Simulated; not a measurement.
# V_Al (−1) in a 80-atom cell of Al2O3 (R-3c), part 2 of 2

One charge state (−1) of a vacancy in Al2O3 (R-3c), run in a cell of 80 host atoms with 1 Al taken out.

Plane-wave PAW DFT, PBEsol; relaxation and single points of a defect supercell at fixed charge in a uniform background.

So far: The starting structure; Relaxing the atoms, PBEsol.

## Step 3: Levels and charges at this geometry

Level of this step: plane-wave PAW DFT, PBEsol; single point of a charged defect supercell on the structure relaxed with PBEsol.

The relaxed structure is kept and the sampling changed to a 2×2×2 shifted mesh. This run also reports how far each state near the gap is spread, and the spin density at the nuclei.

The sampling is now a 2×2×2 shifted mesh.

Contents of qm1_M2.point/input.yaml:

```yaml
crystal:
  checkpoint: "../qm1_M2.relax.run"
  host: checkpoint
total_charge: -1
basis:
  ecutwfc: 420
  xc_grid: 2
hamiltonian:
  xc: pbesol
kpoints:
  mp_grid: { grid: [2, 2, 2], shift: [0.5, 0.5, 0.5] }
magnetization:
  spin_polarized: true
  initial_magnetization: 2
  spin_locking: { lock_magnetization: hard }
scf:
  occupations: { method: fermi_dirac, width: 0.01 }
  max_iter: 60
output:
  forces: true
  eigenvalues: true
  charged_corrections:
    epsilon: [3.3, 3.3, 3.26]
    static_epsilon: [9.72, 9.72, 11.81]
    defect_position: [0.426048, 0.426048, 0.426048]
  eigenstates: { localisation: true }
  populations: true
  efg: {}
  band_densities: [{ bands: [v1, v1] }, { bands: [c1, c1] }]
  write_density: true
  write_potential: true
  volumetric_format: npy
  elf: true
checkpoint:
  read: "../qm1_M2.relax.run"
  write: "../qm1_M2.point.run"
  compress: false
  write_wavefunctions: false
  write_every: 100000
```

Started as:

```bash
> dft run input.yaml --threads 8 --pin off --max-ram 22609MiB --backend cpu --events-out ev --progress --plain --runs-dir out
```

Numbers of over 12 decimals in the logs are rounded to 6 here.

What it wrote:

```text
[...]
crystal.checkpoint: the structure is that of <dir>, a `relax` run, at its step 8: its result, under pbesol at a charge of -1 e; 79 atoms read, 0 with a starting moment; crystal.structure_sha256 for this input is
[...]
Crystal: 79 atoms, lattice volume = 684.980 Å³
Basis set: ecut = 420 eV, 13367 PW (Γ), exchange–correlation on 144×144×144 points (8 copies of the dense FFT grid, shifted against one another)
Bands: 271, of which v1, the nominal top of the filled ones, is band 191 counted from 1 (190 counted from 0)
Symmetry: 1 space group operations
[...]
k-points: 4 of 8 (time reversal used)
[...]
Starting moments: Σ|m| = 2 μB on 79 of 79 sites; this step starts from the density that it was given
[...]
SCF iter  15: F=-43286.302702 eV  HF=-43286.302702 eV  |F-HF|=1.67e-10  |Δ(HF+E_count)|=   1.00e-9  Δρ=3.14e-7 (↑1.92e-7 ↓3.14e-7)  dr2=1.14e-9  dr2_m=1.14e-10  M=2.000 μB ∫|m|=2.144 μB  ethr=9.43e-12  ⟨swp⟩=8.0  Hψ=9877  notcnv=0
SCF 1 converged in 15 iterations: F = -43286.302702 eV  dr2 = 1.14e-9
[...]
SCF converged after 15 iterations
Stability checked in part: among states of this total moment the steps that led to this state did not find it unstable. No probe was made; neither looks for a lower state of another moment (fixed_total_moment; see scf.lower_state_search)
Magnetization: 2.0000 μB (192.0000 up, 190.0000 down)
Absolute magnetization: 2.1457 μB (∫|ρ↑−ρ↓|, with the PAW one-centre terms)
[...]
Per-site moments (μB) at R_I (Å): [(-0.000849137, 0.768493), (-0.000126727, 0.765603), (6.782101493559799e-5, 0.766210), [... 76 left out ...]
Free energy (F): -43286.302702 eV
[...]
Internal energy: -43286.302118 eV  (E = F + TS)
E sigma→0 (E₀):  -43286.302410 eV
Entropy (-TS):   -0.000585 eV (-0.007 meV/atom)
Fermi energy:    7.649763 (↑ 10.532830, ↓ 7.649763) eV
[...]
--- Forces (eV/Å), atoms counted from 1 ---
  atom   1  Al     0.00112348    -0.00439302    -0.10487977
  atom   2  Al    -0.00347603     0.00234983     0.07152324
  [... 14 atoms left out ...]
  atom  17  O      0.00599847     0.01242548     0.01880467
  [... 1 atom left out ...]
  atom  19  O     -0.00398716     0.05282979    -0.01901164
  [... 4 atoms left out ...]
  atom  24  O      0.00214439    -0.02382300     0.03007552
  atom  25  O      0.03227564    -0.02887374    -0.01272744
  [... 6 atoms left out ...]
  atom  32  Al     0.01394309    -0.05972624     0.13702559
  [... 13 atoms left out ...]
  atom  46  O     -0.01072720     0.00281011     0.01932206
  [... 1 atom left out ...]
  atom  48  O     -0.04402660    -0.01775821    -0.01699121
  [... 3 atoms left out ...]
  atom  52  Al     0.04585499     0.03739604     0.14162447
  [... 9 atoms left out ...]
  atom  62  Al    -0.05918568     0.02096356     0.14204973
  [... 17 atoms left out ...]
  max |Σ_I F_I| component: 3.76e-6 eV/Å
--- PAW observables at the nuclei: V_zz in 10²¹ V/m², potentials from the cell's mean, atoms counted from 1 ---
  atom   1  Al V_zz =    +0.387770   η = 0.0101   by run symmetry: allowed
            electrostatic potential = -1231.578912 V   contact ρ = 10036.760599 e/Å³   contact ρ_s (e/Å³): all electrons -0.053118, valence -0.053644
  [... 30 lines on atoms farther from the defect left out ...]
  atom  17  O  V_zz =    +2.299378   η = 0.9019   by run symmetry: allowed
[...]
atom  19  O  V_zz =    +5.778416   η = 0.6982   by run symmetry: allowed
[...]
atom  24  O  V_zz =    +2.305607   η = 0.9069   by run symmetry: allowed
[...]
atom  25  O  V_zz =    +5.777159   η = 0.6993   by run symmetry: allowed
[...]
atom  32  Al V_zz =    -0.894074   η = 0.8385   by run symmetry: allowed
[...]
atom  46  O  V_zz =    +2.301729   η = 0.9048   by run symmetry: allowed
[...]
atom  48  O  V_zz =    +5.776417   η = 0.6994   by run symmetry: allowed
[...]
atom  52  Al V_zz =    -0.897210   η = 0.8406   by run symmetry: allowed
[...]
atom  62  Al V_zz =    -0.895339   η = 0.8473   by run symmetry: allowed
[...]
F Makov-Payne    = n/a  (the rows are of the electrons' constant alone; dft place-levels tells what screens the charge)
[...]
--- Band table (eV; the first three rows and the last of 8) ---
[...]
[... further k-points left out ...]
--- Löwdin populations: 79 sites ---
  site symbol       q [e]    m [muB]
     0     Al      1.7412    -0.0059
     1     Al      1.7435    -0.0008
  [... 14 atoms left out ...]
    16      O      6.7641     0.1322
  [... 1 atom left out ...]
    18      O      6.6545     0.3634
  [... 4 atoms left out ...]
    23      O      6.7643     0.1318
    24      O      6.6545     0.3634
  [... 6 atoms left out ...]
    31     Al      1.7280    -0.0092
  [... 13 atoms left out ...]
    45      O      6.7643     0.1319
  [... 1 atom left out ...]
    47      O      6.6545     0.3633
  [... 3 atoms left out ...]
    51     Al      1.7279    -0.0092
  [... 9 atoms left out ...]
    61     Al      1.7279    -0.0092
  [... 17 atoms left out ...]
  spilling = 0.008143 (of n_electrons = 382.000000)
--- Band densities, each state counted as filled ---
  window                                       electrons  max residual (eV)  cut levels
  bands: [v1, v1]                    1.000000 + 1.000000             4.2e-5           0
  bands: [c1, c1]                    1.000000 + 1.000000             1.0e-4           0
```

It took 2.5 min on 8 threads of Arm Neoverse V2, shared host; peak memory 6.5 GiB; 16 min of CPU time.

Under PBEsol at a 2×2×2 shifted mesh the largest force component on this structure is 0.14 eV/Å, so it isn't at rest in these settings.

States next to the filling edge at the first k-point, on the run's own zero (eigenstates.tsv). The participation number counts the atoms that a state is spread over, of 79; bands count from 0.

```csv
spin,band,energy (eV),occupation,participation,largest share on,share
down,184,7.081,1.00,44.1,O8,0.04
down,185,7.135,1.00,35.8,O5,0.07
down,186,7.167,1.00,16.7,O25,0.13
down,187,7.551,1.00,11.3,O24,0.19
down,188,7.552,1.00,11.2,O17,0.18
down,189,7.568,1.00,7.8,O17,0.21
down,190,7.777,0.00,7.2,O48,0.20
down,191,7.821,0.00,9.8,O19,0.17
down,192,13.682,0.00,77.6,O36,0.02
down,193,15.153,0.00,77.2,O26,0.02
down,194,16.148,0.00,65.5,Al11,0.02
up,186,7.039,1.00,28.0,O5,0.08
up,187,7.175,1.00,30.8,O19,0.07
up,188,7.186,1.00,34.0,O48,0.06
up,189,7.284,1.00,11.5,O17,0.16
up,190,7.353,1.00,10.3,O46,0.17
up,191,7.399,1.00,10.3,O24,0.17
up,192,13.662,0.00,77.7,O36,0.02
up,193,15.133,0.00,77.3,O26,0.02
up,194,16.136,0.00,65.5,Al11,0.02
up,195,16.358,0.00,56.1,O28,0.03
up,196,16.376,0.00,68.3,Al22,0.02
```

Under PBEsol at the first k-point of a 2×2×2 shifted mesh, the highest filled state is spin down, spread over 8 of 79 atoms, and the lowest empty one, 0.21 eV above it, is spin down, spread over 7 of 79 atoms.

Valence electrons by atom (Löwdin), nearest atoms first, with the excess over far atoms of the same element, which can also hold differences between inequivalent host sites (the log counts sites from 0):

```csv
atom,distance from the centre (Å),electrons,excess
O25,2.02,6.654,-0.126
O19,2.02,6.654,-0.126
O48,2.03,6.655,-0.126
O24,2.11,6.764,-0.016
O46,2.11,6.764,-0.017
O17,2.12,6.764,-0.017
Al1,2.48,1.741,-0.002
Al32,2.69,1.728,-0.015
```

The largest moments in the atoms' spheres: O25 0.29, O19 0.29, O48 0.29, O17 0.10, O46 0.10, O24 0.10 μB.

Isotropic hyperfine couplings from the contact spin densities (Fermi contact term with core polarisation, no dipolar part), the largest:

```csv
atom,isotope,distance from the centre (Å),contact spin density (e/Å³),A (MHz)
O25,17O,2.02,0.218,-9.8
O48,17O,2.03,0.218,-9.8
O19,17O,2.02,0.218,-9.8
Al52,27Al,2.70,-0.0843,-7.3
Al62,27Al,2.69,-0.0842,-7.3
Al32,27Al,2.69,-0.0842,-7.3
Al63,27Al,3.51,-0.0743,-6.4
Al33,27Al,3.51,-0.0743,-6.4
Al53,27Al,3.52,-0.0743,-6.4
Al10,27Al,3.23,-0.0675,-5.8
```

Spin density in the ac plane at fractional y = 0.426, through the centre, with atoms of O and Al within 0.45 Å of it.

Ten even steps from '0' (0.00 e/Å³) to '9' (0.22 e/Å³), each cell a mean:
```
00000000000000000000000000000
00000000000000000000000000000
00000000000000000000000000000
00000000000000000000000000000
00000000000000000000000000000
00000110000000000000000000000
00000133000000000000000000000
00000023110000000000000000000
00000000693000000000000000000
00000000264100000000000000000
00000000011100000000000000000
00000000000000000000000000000
00000000000000000000000000000
00000000000000000000000000000
00000000000000000000000000000
00000000000000000000000000000
00000000000000000000000000000
00000000000000100000000000000
00000000000000110000000000000
00000000000000110000000000000
00000000000000111000000000000
00000000000000000000000000000
00000000000000000000000000000
00000000000000000000000000000
```
Columns run along a (10.3 Å), rows up along c (10.3 Å). Atoms in or near the plane, at fractional coordinates: O at (0.03, 0.22), O at (0.28, 0.13), Al at (0.42, 0.93), O at (0.03, 0.72), O at (0.26, 0.64), Al at (0.93, 0.43), O at (0.53, 0.21), O at (0.78, 0.13), Al at (0.93, 0.92), O at (0.53, 0.72), O at (0.78, 0.63).

ELF in the ac plane at fractional y = 0.426, through the centre, with atoms of O and Al within 0.45 Å of it. It is the smooth field of the valence electrons, not physical close to the nuclei.

Ten even steps from '0' (0.01) to '9' (0.84), each cell a mean:
```
22101465310000121003554200001
23210478641000033102687630000
02210268863100012211489752000
11100025752123111110147742132
52000122221257731000112321368
96201477411379984101354212589
89721699972279898412799841489
99951599996238999822799984159
89972279999413799841489897215
35652136999610246631148999510
00111001366510001110013699620
10001221001100000002221135411
22101554200000000003664210001
23211588620000001102687630000
02210279851000000001489752000
11110136862000000000157741122
52000012321135410000112321367
96200245311378873001454212589
99721589962279998413799841489
99951499996238999832799994159
89972279899513899951489898315
35652136999720267741148999510
00110002589840012210013699620
10001221124521000001211135411
```
Columns run along a (10.3 Å), rows up along c (10.3 Å). Atoms in or near the plane, at fractional coordinates: O at (0.03, 0.22), O at (0.28, 0.13), Al at (0.42, 0.93), O at (0.03, 0.72), O at (0.26, 0.64), Al at (0.93, 0.43), O at (0.53, 0.21), O at (0.78, 0.13), Al at (0.93, 0.92), O at (0.53, 0.72), O at (0.78, 0.63).

Valence density in the ac plane at fractional y = 0.426, through the centre, with atoms of O and Al within 0.45 Å of it. It is the smooth field of the valence electrons, not physical close to the nuclei.

Ten even steps from '_' (0.0 e/Å³) to '@' (4.5 e/Å³), each cell a mean:
```
__________________________________________________________
____________......________________________......__________
______________......______________________......__________
______________________________________________..__________
__________________________....________________________....
::..________....________..----..______________________::--
%%==..______::--::..____..--%%**::________::::..______::**
****::______::##%%--..____..++##==..____..--**++::______::
..::::..____..==##++..______..::::..______::**@@++..______
______________..::::..______________________::++++::______
______________________________________________......______
__________________________________________________________
__________________________________________________________
____________....__________________________......__________
____________......________________________......__________
________________..__________________________....__________
______________________________________________________....
::..____________________......________________________::--
%%==..______..::::..____..--++==..________::::..______::++
****::______::++##--..____..++##==..____..--****::______::
..::::..____..==@@%%--______..----..______::**@@++..______
______________..--++--..________..__________::++++::______
__________________......______________________......______
__________________________________________________________
```
Columns run along a (10.3 Å), rows up along c (10.3 Å). Atoms in or near the plane, at fractional coordinates: O at (0.03, 0.22), O at (0.28, 0.13), Al at (0.42, 0.93), O at (0.03, 0.72), O at (0.26, 0.64), Al at (0.93, 0.43), O at (0.53, 0.21), O at (0.78, 0.13), Al at (0.93, 0.92), O at (0.53, 0.72), O at (0.78, 0.63).

From the caveats of place-levels on the PBEsol run of this state at a 2×2×2 shifted mesh, each cut to its opening words:

- charge −1 (2 μB): it parts from the run at its places by a charge that spreads by about 1.6 Å along one vector (1.4 Å or more is wide), by the spins about the atoms, where the [...]

## Step 4: Summary of results

```
charge                                                                 : −1
total moment                                                           : 2.00 μB, locked in the input
energy gained in the first finished relaxation of this state as set up : 3.70 eV, from the randomly displaced start
largest displacement from the ideal sites                              : 0.18 Å
atoms nearest to the centre                                            : O 2.02, O 2.02, O 2.03, O 2.11, O 2.11, O 2.12 Å
correction by place-levels, image charge and alignment (PBEsol)        : 0.55 eV
highest filled state at the first k-point                              : spin down, spread over 8 of 79 atoms
lowest empty state at the first k-point                                : 0.21 eV above it, spin down, spread over 7 of 79 atoms
largest moment in an atom's sphere                                     : 0.29 μB on O25; 2 others come within a tenth of that
largest contact hyperfine coupling                                     : -9.8 MHz (17O, O25)
```

What this shows: At charge −1 the cell relaxes by 3.70 eV from its start (a figure that depends in part on that start) in its first finished relaxation; after the last one (PBEsol) atoms stand up to 0.18 Å from the ideal sites; at the first k-point the highest filled state is spread over 8 of 79 atoms and the lowest empty one lies 0.21 eV above it. place-levels (PBEsol) holds charge −1 at 2 μB (lowest) and 0 μB (0.20 eV over the lowest), and puts (0/−1) at 0.57 eV and (−1/−2) at 1.16 eV above the valence top, with a gap of 6.03 eV. The energy fell by 3.705 eV from the randomly displaced start; against the sites as typed, Al1 ends farthest off, by 0.18 Å, once the mean shift is taken out. Against a neutral run at the same places, place-levels reads the difference in charge as wide (1.63 Å where it is widest against the cell, wide from 1.36 Å); the carrier so read can be that of either run. What this leaves open: PBEsol makes the gap too small and tends to spread out bound carriers; force components of up to 0.14 eV/Å remain in a run at the final settings.

[Logs are printed without paths, hosts, clocks, repeated set-up lines and the standing remarks that a program may print on its own settings, such as how far it seeks lower states.]

[Hosts, paths, dates, database ids (printed as entryN), source tags and the programs' standing remarks are cut or masked in the printed files.]

[A defect's name tells the site on which it was built; relaxed atoms can leave that site.]

[For some hosts the program warned that the k-mesh of the response run may be too coarse for force constants and the static dielectric constant; such warnings are not shown here.]
